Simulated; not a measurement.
# Magnetic state of TiBrO from several starts

A self-consistent run ends on one state, which hangs on the start. Several orders of TiBrO are therefore started and their energies compared.

Program: an electronic-structure code. Level of theory: PBEsol with U = 3 eV on Ti d; plane-wave spin-polarised DFT, collinear, default PAW files, self-consistent single point. Results are calculated unless marked as measured.

## Step 1: Starting point

It takes space group Pmmn (No. 59, orthorhombic). Conventional cell: a = 3.487 Å, b = 3.787 Å, c = 8.529 Å, α = 90.00°, β = 90.00°, γ = 90.00°. Ti has 4 O at 1.95 to 2.24 Å and 2 Br at 2.54 Å nearest. Nearest to Br lie 2 Ti at 2.54 Å. Nearest to O lie 4 Ti at 1.95 to 2.24 Å. Farther neighbours and most contacts between anions are not listed.

## Step 2: Run 1 (ferro ++)

The first start has every moment pointing the same way.

Input file input.yaml:

```yaml
crystal:
  lattice:
    - [3.487, 0.0, 0.0]
    - [0.0, 3.787, 0.0]
    - [0.0, 0.0, 8.529]
  atoms:
    - { symbol: Ti, position: [0.0, 0.5, 0.1108], spin: 1.0 }
    - { symbol: Ti, position: [0.5, 0.0, 0.8892], spin: 1.0 }
    - { symbol: Br, position: [0.5, 0.5, 0.328] }
    - { symbol: Br, position: [0.0, 0.0, 0.672] }
    - { symbol: O, position: [0.5, 0.5, 0.945] }
    - { symbol: O, position: [0.0, 0.0, 0.055] }
magnetization:
  spin_polarized: true
kpoints:
  mp_grid: { grid: [10, 8, 4] }
hamiltonian:
  xc: pbesol
  hubbard:
    sites: [{ species: Ti, l: d, u_eff: 3.0 }]
    projectors: ortho-atomic
scf:
  occupations: { method: fermi_dirac, width: 0.02 }
checkpoint:
  write: ground.run
  compress: false
  write_wavefunctions: false
  write_every: 100000
output:
  write_density: true
  write_potential: true
  elf: true
  volumetric_format: npy
```

Launch:

```bash
$ dft run input.yaml --threads 4 --pin off --max-ram 15360MiB --backend cpu --events-out ev --progress --plain --runs-dir out
```

Numbers of over 12 decimals in the logs are rounded to 6 here.

What it wrote:

```text
Engine: dft, aarch64-unknown-linux-gnu
Pseudopotentials: kind: paw
Pseudopotential: Ti, paw, valence charge 12, recommended cutoff 420 eV (normal), Ti.paw
Pseudopotential: Br, paw, valence charge 7, recommended cutoff 420 eV (normal), Br.paw
Pseudopotential: O, paw, valence charge 6, recommended cutoff 420 eV (normal), O.paw
Functional definition: PBEsol
  exchange = pbesol_x
  correlation = pbesol_c
Crystal: 6 atoms, lattice volume = 112.628 Å³
Basis set: ecut = 420 eV, 2215 PW (Γ)
Bands: 32, of which v1, the nominal top of the filled ones, is band 25 counted from 1 (24 counted from 0)
Symmetry: 8 space group operations
Space group: Pmmn (ITA 59), of the structure as read, at distance tolerance 4.8e-5 Å
Magnetic group: BNS 59.405 (UNI 503), of the structure as read, at distance tolerance 4.8e-5 Å
k-points: 90 of 320
Non-local potential: Ti, projectors of the file, l = 0: 3, l = 1: 2, l = 2: 3, l = 3: 1
Non-local potential: Br, projectors of the file, l = 0: 2, l = 1: 2, l = 2: 2
Non-local potential: O, projectors of the file, l = 0: 2, l = 1: 2, l = 2: 1
PAW form: soft (Blöchl's): semilocal exchange-correlation on the pseudo side does not see the compensation charge
PAW frozen core: Ti, regenerated for the run's functional, and the local potential with it (the file was generated under x = pbe(κ = 0.804, μ = 0.219515), c = pbe(β = 0.066725))
PAW frozen core: Br, regenerated for the run's functional, and the local potential with it (the file was generated under x = pbe(κ = 0.804, μ = 0.219515), c = pbe(β = 0.066725))
PAW frozen core: O, regenerated for the run's functional, and the local potential with it (the file was generated under x = pbe(κ = 0.804, μ = 0.219515), c = pbe(β = 0.066725))
PAW one-centre angular grid: Ti, 590 points (default); XC on 64 Gauss nodes
PAW one-centre angular grid: Br, 110 points (default); XC on 64 Gauss nodes
PAW one-centre angular grid: O, 110 points (default); XC on 64 Gauss nodes
Initial density: superposition of atomic densities (chi_scale 0.1, normalization cell, long waves kept (reshape's long-wave potential 0.10 eV rms))
Starting moments: Σ|m| = 2 μB on 2 of 6 sites
Initial wavefunctions: pseudopotential atomic-orbital guess
Functional: x = pbesol(κ = 0.804, μ = 0.123457), c = pbesol(β = 0.046)
SCF iter   1: F=—  HF=-11544.989244 eV  |F-HF|=—  |Δ(HF+E_count)|=         —  Δρ=2.54e-2 (↑2.54e-2 ↓2.15e-2)  dr2=3.64e0  dr2_m=1.26e-1  M=2.000 μB ∫|m|=2.460 μB  β_m=1.00  ethr=3.10e-3  ⟨swp⟩=6.9  Hψ=26215  notcnv=0
preconditioner: auto → Kerker (q_TF=auto, 2.383 Å⁻¹)  [metal: Δε(μ)=0.004 eV  Ē_g=8.653 eV  σ=0.020 eV  W_gap=0.05  n_scr=26 (ndim 8)  ℏωp=20.4 eV  f_vac=0.030  D(μ)=5.20/eV (n_scr^D=54)]
spin=Collinear: Kerker preconditioning applied to the charge; magnetization (m = ρ↑ − ρ↓) channel mixes plain (no charge-response kernel on spin).
SCF iter   2: F=—  HF=-11545.172352 eV  |F-HF|=—  |Δ(HF+E_count)|=   1.83e-1  Δρ=2.15e-2 (↑2.15e-2 ↓1.31e-2)  dr2=1.95e0  dr2_m=5.17e-2  M=2.000 μB ∫|m|=2.514 μB  β_m=1.00  ethr=3.10e-3  ⟨swp⟩=2.0  Hψ=8160  notcnv=0  defer=211
SCF iter   3: F=—  HF=-11545.321599 eV  |F-HF|=—  |Δ(HF+E_count)|=   1.49e-1  Δρ=1.09e-2 (↑1.09e-2 ↓5.58e-3)  dr2=4.25e-1  dr2_m=1.50e-2  M=2.000 μB ∫|m|=2.409 μB  β_m=0.30  ethr=3.10e-3  ⟨swp⟩=2.3  Hψ=8686  notcnv=0  defer=207
SCF iter   4: F=—  HF=-11545.583584 eV  |F-HF|=—  |Δ(HF+E_count)|=   2.62e-1  Δρ=9.17e-3 (↑9.17e-3 ↓3.37e-3)  dr2=1.45e-1  dr2_m=2.69e-2  M=2.000 μB ∫|m|=2.383 μB  β_m=0.30  ethr=8.50e-4  ⟨swp⟩=2.2  Hψ=8476  notcnv=0  defer=347
SCF iter   5: F=—  HF=-11545.818129 eV  |F-HF|=—  |Δ(HF+E_count)|=   2.35e-1  Δρ=5.84e-3 (↑5.84e-3 ↓4.61e-3)  dr2=4.39e-2  dr2_m=2.03e-2  M=2.000 μB ∫|m|=2.333 μB  β_m=0.30  ethr=2.90e-4  ⟨swp⟩=2.7  Hψ=9266  notcnv=0  defer=349
SCF iter   6: F=—  HF=-11545.969260 eV  |F-HF|=—  |Δ(HF+E_count)|=   1.51e-1  Δρ=4.23e-3 (↑3.27e-3 ↓4.23e-3)  dr2=1.67e-2  dr2_m=1.19e-2  M=2.000 μB ∫|m|=2.301 μB  β_m=0.30  ethr=8.79e-5  ⟨swp⟩=2.5  Hψ=9876  notcnv=0  defer=414
SCF iter   7: F=—  HF=-11546.050526 eV  |F-HF|=—  |Δ(HF+E_count)|=   8.13e-2  Δρ=3.72e-3 (↑1.99e-3 ↓3.72e-3)  dr2=6.61e-3  dr2_m=7.21e-3  M=2.000 μB ∫|m|=2.272 μB  β_m=0.30  ethr=3.34e-5  ⟨swp⟩=2.2  Hψ=8238  notcnv=0  defer=414
SCF iter   8: F=—  HF=-11546.093987 eV  |F-HF|=—  |Δ(HF+E_count)|=   4.35e-2  Δρ=2.40e-3 (↑2.02e-3 ↓2.40e-3)  dr2=2.00e-3  dr2_m=4.75e-3  M=2.000 μB ∫|m|=2.248 μB  β_m=0.30  ethr=1.32e-5  ⟨swp⟩=2.7  Hψ=10470  notcnv=0  defer=426
SCF iter   9: F=—  HF=-11546.116373 eV  |F-HF|=—  |Δ(HF+E_count)|=   2.24e-2  Δρ=1.72e-3 (↑1.71e-3 ↓1.72e-3)  dr2=4.50e-4  dr2_m=2.99e-3  M=2.000 μB ∫|m|=2.231 μB  β_m=0.30  ethr=3.99e-6  ⟨swp⟩=2.0  Hψ=10083  notcnv=0  defer=442
SCF iter  10: F=—  HF=-11546.128055 eV  |F-HF|=—  |Δ(HF+E_count)|=   1.17e-2  Δρ=1.50e-3 (↑1.50e-3 ↓1.25e-3)  dr2=1.46e-4  dr2_m=1.91e-3  M=2.000 μB ∫|m|=2.217 μB  β_m=0.30  ethr=8.99e-7  ⟨swp⟩=2.1  Hψ=10663  notcnv=0  defer=444
[...]
spin-set hold released at iteration 12 (site moments contracting): the magnetisation degrees of freedom join the quasi-Newton model from the next iteration; the mixer history was flushed
[...]
SCF 1 converged in 21 iterations: F = -11546.141492 eV  dr2 = 3.65e-8
  greatest PAW one-centre occupation: 0.999 electrons in one spin orbital (limit 2), on the Ti atom at site 1 (counted from 0), in its partial waves of l = 0
Symmetry: 4 space group operations
k-points: 90 of 320 (time reversal used)
Initial density: read from a saved state, or passed on in memory by an earlier SCF of this step, an earlier step, the calling program or the single point that the run made first
Starting moments: Σ|m| = 2 μB on 2 of 6 sites; this step starts from the density that it was given
Initial wavefunctions: those read from a saved state, or passed on in memory by an earlier step or the calling program
iter 1 solved again at ethr=7.31e-11 eV; its pass at ethr=2.00e-6 eV (dr2=3.65e-8 eV) is discarded
SCF iter   1: F=—  HF=-11546.141492 eV  |F-HF|=—  |Δ(HF+E_count)|=         —  Δρ=1.41e-6 (↑1.41e-6 ↓1.17e-6)  dr2=3.65e-8  dr2_m=3.79e-11  M=2.000 μB ∫|m|=2.162 μB  ethr=7.31e-11  ⟨swp⟩=1.0  Hψ=31844  notcnv=0
preconditioner: auto → Resta (q_TF=auto, 2.383 Å⁻¹)  ε∞=5.5  [insulator: Δε(μ)=1.525 eV  Ē_g=9.591 eV  σ=0.020 eV  W_gap=1.00  n_scr=26 (ndim 8)  ℏωp=20.4 eV  f_vac=0.062  D(μ)=0.00/eV (n_scr^D=0)  ε∞_Penn≈5.5]
spin=Collinear: Resta preconditioning applied to the charge; magnetization (m = ρ↑ − ρ↓) channel mixes plain (no charge-response kernel on spin).
SCF iter   2: F=—  HF=-11546.141495 eV  |F-HF|=—  |Δ(HF+E_count)|=   2.60e-6  Δρ=4.72e-5 (↑4.72e-5 ↓3.26e-5)  dr2=1.66e-5  dr2_m=1.31e-7  M=2.000 μB ∫|m|=2.162 μB  ethr=2.00e-6  ⟨swp⟩=1.0  Hψ=20722  notcnv=0
SCF iter   3: F=—  HF=-11546.141492 eV  |F-HF|=—  |Δ(HF+E_count)|=   2.74e-6  Δρ=5.58e-6 (↑4.55e-6 ↓5.58e-6)  dr2=2.22e-7  dr2_m=4.70e-9  M=2.000 μB ∫|m|=2.162 μB  ethr=3.64e-8  ⟨swp⟩=1.0  Hψ=12240  notcnv=0
SCF iter   4: F=-11546.141492 eV  HF=-11546.141492 eV  |F-HF|=1.12e-9  |Δ(HF+E_count)|=   1.28e-7  Δρ=4.29e-7 (↑4.00e-7 ↓4.29e-7)  dr2=1.22e-9  dr2_m=4.76e-12  M=2.000 μB ∫|m|=2.162 μB  ethr=2.00e-10  ⟨swp⟩=1.0  Hψ=12240  notcnv=0
an SCF along what the orbitals of the run's state read of its open shells (or to have them read: on a GPU, or by another smearing), with 4 of the crystal's symmetry operations given up, reached no lower state that the run goes on to. This is no proof of a minimum
k-points: 126 of 320
iter 1 solved again at ethr=7.31e-11 eV; its pass at ethr=2.00e-6 eV (dr2=3.65e-8 eV) is discarded
SCF iter   1: F=—  HF=-11546.141492 eV  |F-HF|=—  |Δ(HF+E_count)|=         —  Δρ=1.41e-6 (↑1.41e-6 ↓1.17e-6)  dr2=3.65e-8  dr2_m=3.79e-11  M=2.000 μB ∫|m|=2.162 μB  ethr=7.31e-11  ⟨swp⟩=1.0  Hψ=44772  notcnv=0
spin=Collinear: Resta preconditioning applied to the charge; magnetization (m = ρ↑ − ρ↓) channel mixes plain (no charge-response kernel on spin).
SCF iter   2: F=—  HF=-11546.141495 eV  |F-HF|=—  |Δ(HF+E_count)|=   2.36e-6  Δρ=4.21e-5 (↑4.21e-5 ↓2.69e-5)  dr2=1.50e-5  dr2_m=1.29e-7  M=2.000 μB ∫|m|=2.162 μB  ethr=2.00e-6  ⟨swp⟩=1.0  Hψ=29092  notcnv=0
SCF iter   3: F=—  HF=-11546.141492 eV  |F-HF|=—  |Δ(HF+E_count)|=   2.48e-6  Δρ=5.15e-6 (↑3.99e-6 ↓5.15e-6)  dr2=1.99e-7  dr2_m=4.53e-9  M=2.000 μB ∫|m|=2.162 μB  ethr=3.27e-8  ⟨swp⟩=1.0  Hψ=17136  notcnv=0
SCF iter   4: F=-11546.141492 eV  HF=-11546.141492 eV  |F-HF|=1.30e-9  |Δ(HF+E_count)|=   1.14e-7  Δρ=4.84e-7 (↑4.82e-7 ↓4.84e-7)  dr2=1.45e-9  dr2_m=8.98e-12  M=2.000 μB ∫|m|=2.162 μB  ethr=2.00e-10  ⟨swp⟩=1.0  Hψ=17136  notcnv=0
an SCF along what the orbitals of the run's state read of its open shells (or to have them read: on a GPU, or by another smearing), with 4 of the crystal's symmetry operations given up (126 k-points in place of 90), reached no lower state that the run goes on to. This is no proof of a minimum
SCF converged after 21 iterations
an eigenvalue changed by more than its tolerance at an iteration that met the thresholds in force, so the SCF went on 2 times, its first undamped step at iteration 20: the last check found none over its tolerance
Magnetization: 2.0000 μB (26.0000 up, 24.0000 down)
Absolute magnetization: 2.1481 μB (∫|ρ↑−ρ↓|, with the PAW one-centre terms)
Spin contamination: 0.0077 ħ² per cell (⟨S²⟩ above its minimum at these occupations)
Per-site moments (μB) at R_I (Å): [(0.683589, 0.805362), (0.683589, 0.805362), (-0.00769932, 1.049368), (-0.00769932, 1.049368), (-0.018663, 0.805362), (-0.018663, 0.805362)]
Free energy (F): -11546.141492 eV
Harris-Foulkes:  -11546.141492 eV  (|F-HF|=3.45e-8)
Internal energy: -11546.141492 eV  (E = F + TS)
E sigma→0 (E₀):  -11546.141492 eV
Fermi energy:    7.267309 eV
--- Per-component energies (eV) ---
  E_band       = -522.326470
  E_kinetic    = 1160.468652
  E_local      = -5780.731082  (includes V_loc(G=0)·N_el)
  E_nonlocal   = 255.855426
  E_hartree    = 2456.975776
  E_xc         = -862.871733
  E_vxc        = -638.527405  (∫ρ·V_xc dr)
  E_hubbard    = 3.520476  (on-site DFT+U / exact-exchange correction)
  E_vhub       = -0.203531  (the Hubbard potential's part of the band-sum identity)
  E_paw        = -6754.439052  (= ΣΔE_a)
  E_vpaw       = -433.130620  (= ΣTr[D̂ρ^β])
  E_aug_tail   = 0.005245  (compensation charges beyond the density's cutoff)
  E_ewald      = -2025.459087
  E_core_change = 0.533885  (= ΣΔE_core)
  E_smearing   = -0.000000  (= −TS)
  E_closure    = 0.000000  (closes the sum)
  Σ components = -11546.141492   (vs F -11546.141492, Δ=0.00e0)
--- Band table (eV; the first three rows and the last of 180) ---
  k-point 0 ↑: bands = [... 21 lower, 4.7399, 5.0238, 5.0657, 5.6842, 5.7829, 8.0248, 8.9726, 9.5837, ... 3 higher]
  k-point 1 ↑: bands = [... 21 lower, 4.7322, 5.0048, 5.0334, 5.7104, 5.7913, 8.0249, 8.9725, 9.5404, ... 3 higher]
  k-point 2 ↑: bands = [... 21 lower, 4.7689, 4.9000, 5.0425, 5.7273, 5.8006, 8.0249, 8.9725, 9.5101, ... 3 higher]
  k-point 89 ↓: bands = [... 21 lower, 3.7949, 4.1427, 4.1427, 9.2717, 9.2717, 9.8958, 9.8958, 10.7585, ... 3 higher]
Occupation matrices written to <dir>
```

Wall time 2 min (4 threads of Arm Neoverse V1, shared host); peak memory 2.2 GiB; 7.7 min of CPU time.

In the SCF lines HF is the Harris–Foulkes energy and dr2 the Hartree energy of the density residual, in eV; the loop may stop once dr2 is under the threshold and the program's other checks hold. Hψ counts applications of the Hamiltonian.

Site moment by atom:

| atom | site moment (μB) |
| --- | --- |
| Ti1 | 0.684 |
| Ti2 | 0.684 |
| Br3 | -0.008 |
| Br4 | -0.008 |
| O5 | -0.019 |
| O6 | -0.019 |

The run ends ferromagnetic, with moments up to 0.684 μB.

Spin density in the ac plane at fractional y = 0.000, with atoms of Ti and Br and O within 0.2 Å of it.

Ten even steps from '0' (-0.03 e/Å³) to '9' (0.84 e/Å³), each cell a mean:
```
00000158400000
00013479642100
00126889885110
00012269521100
00000146300000
00000011100000
00000000000000
00000000000000
00000000000000
00000000000000
00000000000000
00000000000000
00000000000000
00000000000000
00000000000000
00000000000000
00000000000000
00000000000000
00000000000000
00000000000000
00000000000000
00000000000000
00000000000000
00000112100000
```
Columns run along a (3.5 Å), rows up along c (8.5 Å). Atoms in or near the plane, at fractional coordinates: Ti at (0.50, 0.89), Br at (0.00, 0.67), O at (0.00, 0.06).

Valence density in the ac plane at fractional y = 0.000, with atoms of Ti and Br and O within 0.2 Å of it. It is the smooth field of the valence electrons, not physical close to the nuclei.

Ten steps, logarithmic in the rise over the least value, from '0' (0.01 × 1e0 e/Å³) to '9' (9.80 × 1e0 e/Å³), each cell a mean:
```
54433577653344
22236899975322
11236899986321
22235789874322
33333466543333
55443323233455
45553221234554
24554211234553
44543211124554
55432100113445
33321000001233
11110000000111
00000000000000
00000000000000
00000000000000
00000000000000
00000000000000
00000000000000
10000000000000
22210000000122
65421000001345
88642100012468
98743111123578
87643233323467
```
Columns run along a (3.5 Å), rows up along c (8.5 Å). Atoms in or near the plane, at fractional coordinates: Ti at (0.50, 0.89), Br at (0.00, 0.67), O at (0.00, 0.06).

ELF in the ac plane at fractional y = 0.000, with atoms of Ti and Br and O within 0.2 Å of it. It is the smooth field of the valence electrons, not physical close to the nuclei.

Ten even steps from '0' (0.00) to '9' (0.87), each cell a mean:
```
88621378631368
33225654564223
11147720377311
43224555653223
88741267522578
89996322237998
13898521369973
00599621379940
13798620269962
89998410158999
99985200026899
77531000002467
22100000000012
00000000000000
00000000000000
00000000000000
00000000000000
00000000000000
21000000000011
76420000001356
99863100013689
78985200026898
36885211126985
78972134213898
```
Columns run along a (3.5 Å), rows up along c (8.5 Å). Atoms in or near the plane, at fractional coordinates: Ti at (0.50, 0.89), Br at (0.00, 0.67), O at (0.00, 0.06).

## Step 3: Start 2: antiferro +−

Now an order with opposed moments, at the same cutoff and smearing.

The shells start from the occupation matrices of the lowest run so far, in the hope that the orders share one orbital state.

Input file input.yaml:

```yaml
crystal:
  lattice:
    - [3.487, 0.0, 0.0]
    - [0.0, 3.787, 0.0]
    - [0.0, 0.0, 8.529]
  atoms:
    - { symbol: Ti, position: [0.0, 0.5, 0.1108], spin: 1.0 }
    - { symbol: Ti, position: [0.5, 0.0, 0.8892], spin: -1.0 }
    - { symbol: Br, position: [0.5, 0.5, 0.328] }
    - { symbol: Br, position: [0.0, 0.0, 0.672] }
    - { symbol: O, position: [0.5, 0.5, 0.945] }
    - { symbol: O, position: [0.0, 0.0, 0.055] }
magnetization:
  spin_polarized: true
kpoints:
  mp_grid: { grid: [10, 8, 4] }
hamiltonian:
  xc: pbesol
  hubbard:
    occupation_matrices:
      a0_more:
        matrix:
          - [0.8383, 0.0, 0.0, -0.2963, 0.0]
          - [0.0, 0.2157, 0.0, 0.0, 0.0]
          - [0.0, 0.0, 0.1357, 0.0, 0.0]
          - [-0.2963, 0.0, 0.0, 0.4087, 0.0]
          - [0.0, 0.0, 0.0, 0.0, 0.1151]
      a0_less:
        matrix:
          - [0.095, 0.0, 0.0, 0.0684, 0.0]
          - [0.0, 0.1967, 0.0, 0.0, 0.0]
          - [0.0, 0.0, 0.1156, 0.0, 0.0]
          - [0.0684, 0.0, 0.0, 0.1922, 0.0]
          - [0.0, 0.0, 0.0, 0.0, 0.1017]
      a1_more:
        matrix:
          - [0.8383, 0.0, 0.0, -0.2963, 0.0]
          - [0.0, 0.2157, 0.0, 0.0, 0.0]
          - [0.0, 0.0, 0.1357, 0.0, 0.0]
          - [-0.2963, 0.0, 0.0, 0.4087, 0.0]
          - [0.0, 0.0, 0.0, 0.0, 0.1151]
      a1_less:
        matrix:
          - [0.095, 0.0, 0.0, 0.0684, 0.0]
          - [0.0, 0.1967, 0.0, 0.0, 0.0]
          - [0.0, 0.0, 0.1156, 0.0, 0.0]
          - [0.0684, 0.0, 0.0, 0.1922, 0.0]
          - [0.0, 0.0, 0.0, 0.0, 0.1017]
    sites:
      - { site: 0, l: d, u_eff: 3.0, starting_ns: [{ spin: up, occupation_matrix: a0_more }, { spin: down, occupation_matrix: a0_less }] }
      - { site: 1, l: d, u_eff: 3.0, starting_ns: [{ spin: up, occupation_matrix: a1_less }, { spin: down, occupation_matrix: a1_more }] }
    projectors: ortho-atomic
scf:
  occupations: { method: fermi_dirac, width: 0.02 }
  lower_state_search: "off"
checkpoint:
  write: ground.run
  compress: false
  write_wavefunctions: false
  write_every: 100000
```

What it wrote:

```text
[...]
Crystal: 6 atoms, lattice volume = 112.628 Å³
Basis set: ecut = 420 eV, 2215 PW (Γ)
Bands: 32, of which v1, the nominal top of the filled ones, is band 25 counted from 1 (24 counted from 0)
Symmetry: 4 space group operations
[...]
k-points: 90 of 320 (time reversal used)
[...]
Starting moments: Σ|m| = 2 μB on 2 of 6 sites
Starting magnetic order: antiferromagnet; an inversion exchanges its spin sublattices: spin-degenerate at every k-point
[...]
SCF iter   1: F=—  HF=-11546.291425 eV  |F-HF|=—  |Δ(HF+E_count)|=         —  Δρ=3.32e-2 (↑3.32e-2 ↓3.32e-2)  dr2=3.85e0  dr2_m=4.29e-1  M=0.000 μB ∫|m|=2.203 μB  β_m=1.00  ethr=3.10e-3  ⟨swp⟩=6.9  Hψ=26446  notcnv=0
[...]
SCF iter  14: F=-11546.138587 eV  HF=-11546.138587 eV  |F-HF|=7.97e-10  |Δ(HF+E_count)|=   2.18e-8  Δρ=4.51e-7 (↑3.89e-7 ↓4.51e-7)  dr2=7.55e-10  dr2_m=8.80e-11  M=0.000 μB ∫|m|=2.139 μB  ethr=4.06e-11  ⟨swp⟩=1.0  Hψ=14292  notcnv=0
SCF 1 converged in 14 iterations: F = -11546.138587 eV  dr2 = 7.55e-10
[...]
SCF converged after 14 iterations
[...]
Magnetization: 0.0000 μB (25.0000 up, 25.0000 down)
Absolute magnetization: 2.1217 μB (∫|ρ↑−ρ↓|, with the PAW one-centre terms)
[...]
Per-site moments (μB) at R_I (Å): [(0.678509, 0.805362), (-0.678510, 0.805362), (-0.00656559, 1.049368), (0.00656564, 1.049368), (0.029926, 0.805362), (-0.029926, 0.805362)]
Free energy (F): -11546.138587 eV
[...]
Internal energy: -11546.138587 eV  (E = F + TS)
E sigma→0 (E₀):  -11546.138587 eV
Fermi energy:    7.331972 eV
[...]
--- Specified on-site occupations, and those of the state reported ---
  electrons in the specified blocks: 4.8294 specified, 4.8272 found
  site 0 (l=d) ↑: largest change of an orbital's occupation 0.0054; electrons 1.7135 specified, 1.7080 found; spectral distance 0.0056
  site 1 (l=d) ↓: largest change of an orbital's occupation 0.0054; electrons 1.7135 specified, 1.7080 found; spectral distance 0.0056
[...]
Occupation matrices written to <dir>
```

Elapsed: 27 s, on 4 threads; peak memory 0.85 GiB.

Site moment by atom:

| atom | site moment (μB) |
| --- | --- |
| Ti1 | 0.679 |
| Ti2 | -0.679 |
| Br3 | -0.007 |
| Br4 | 0.007 |
| O5 | 0.030 |
| O6 | -0.030 |

The run ends antiferromagnetic, with moments up to 0.679 μB, 0.484 meV an atom above the first run in free energy.

(Continued in part 2 of 2.)

[Logs and program files are shortened in this print: banners, set-up blocks, solver, clock and traceback lines can be left out without a mark of their own.]

[Logs are printed without paths, hosts, clocks, repeated set-up lines and the standing remarks that a program may print on its own settings, such as how far it seeks lower states.]

[Hosts, paths, dates, database ids (printed as entryN), source tags and the programs' standing remarks are cut or masked in the printed files.]

[Where a cell is said to come from a database of computed structures, the database is the Materials Project.]
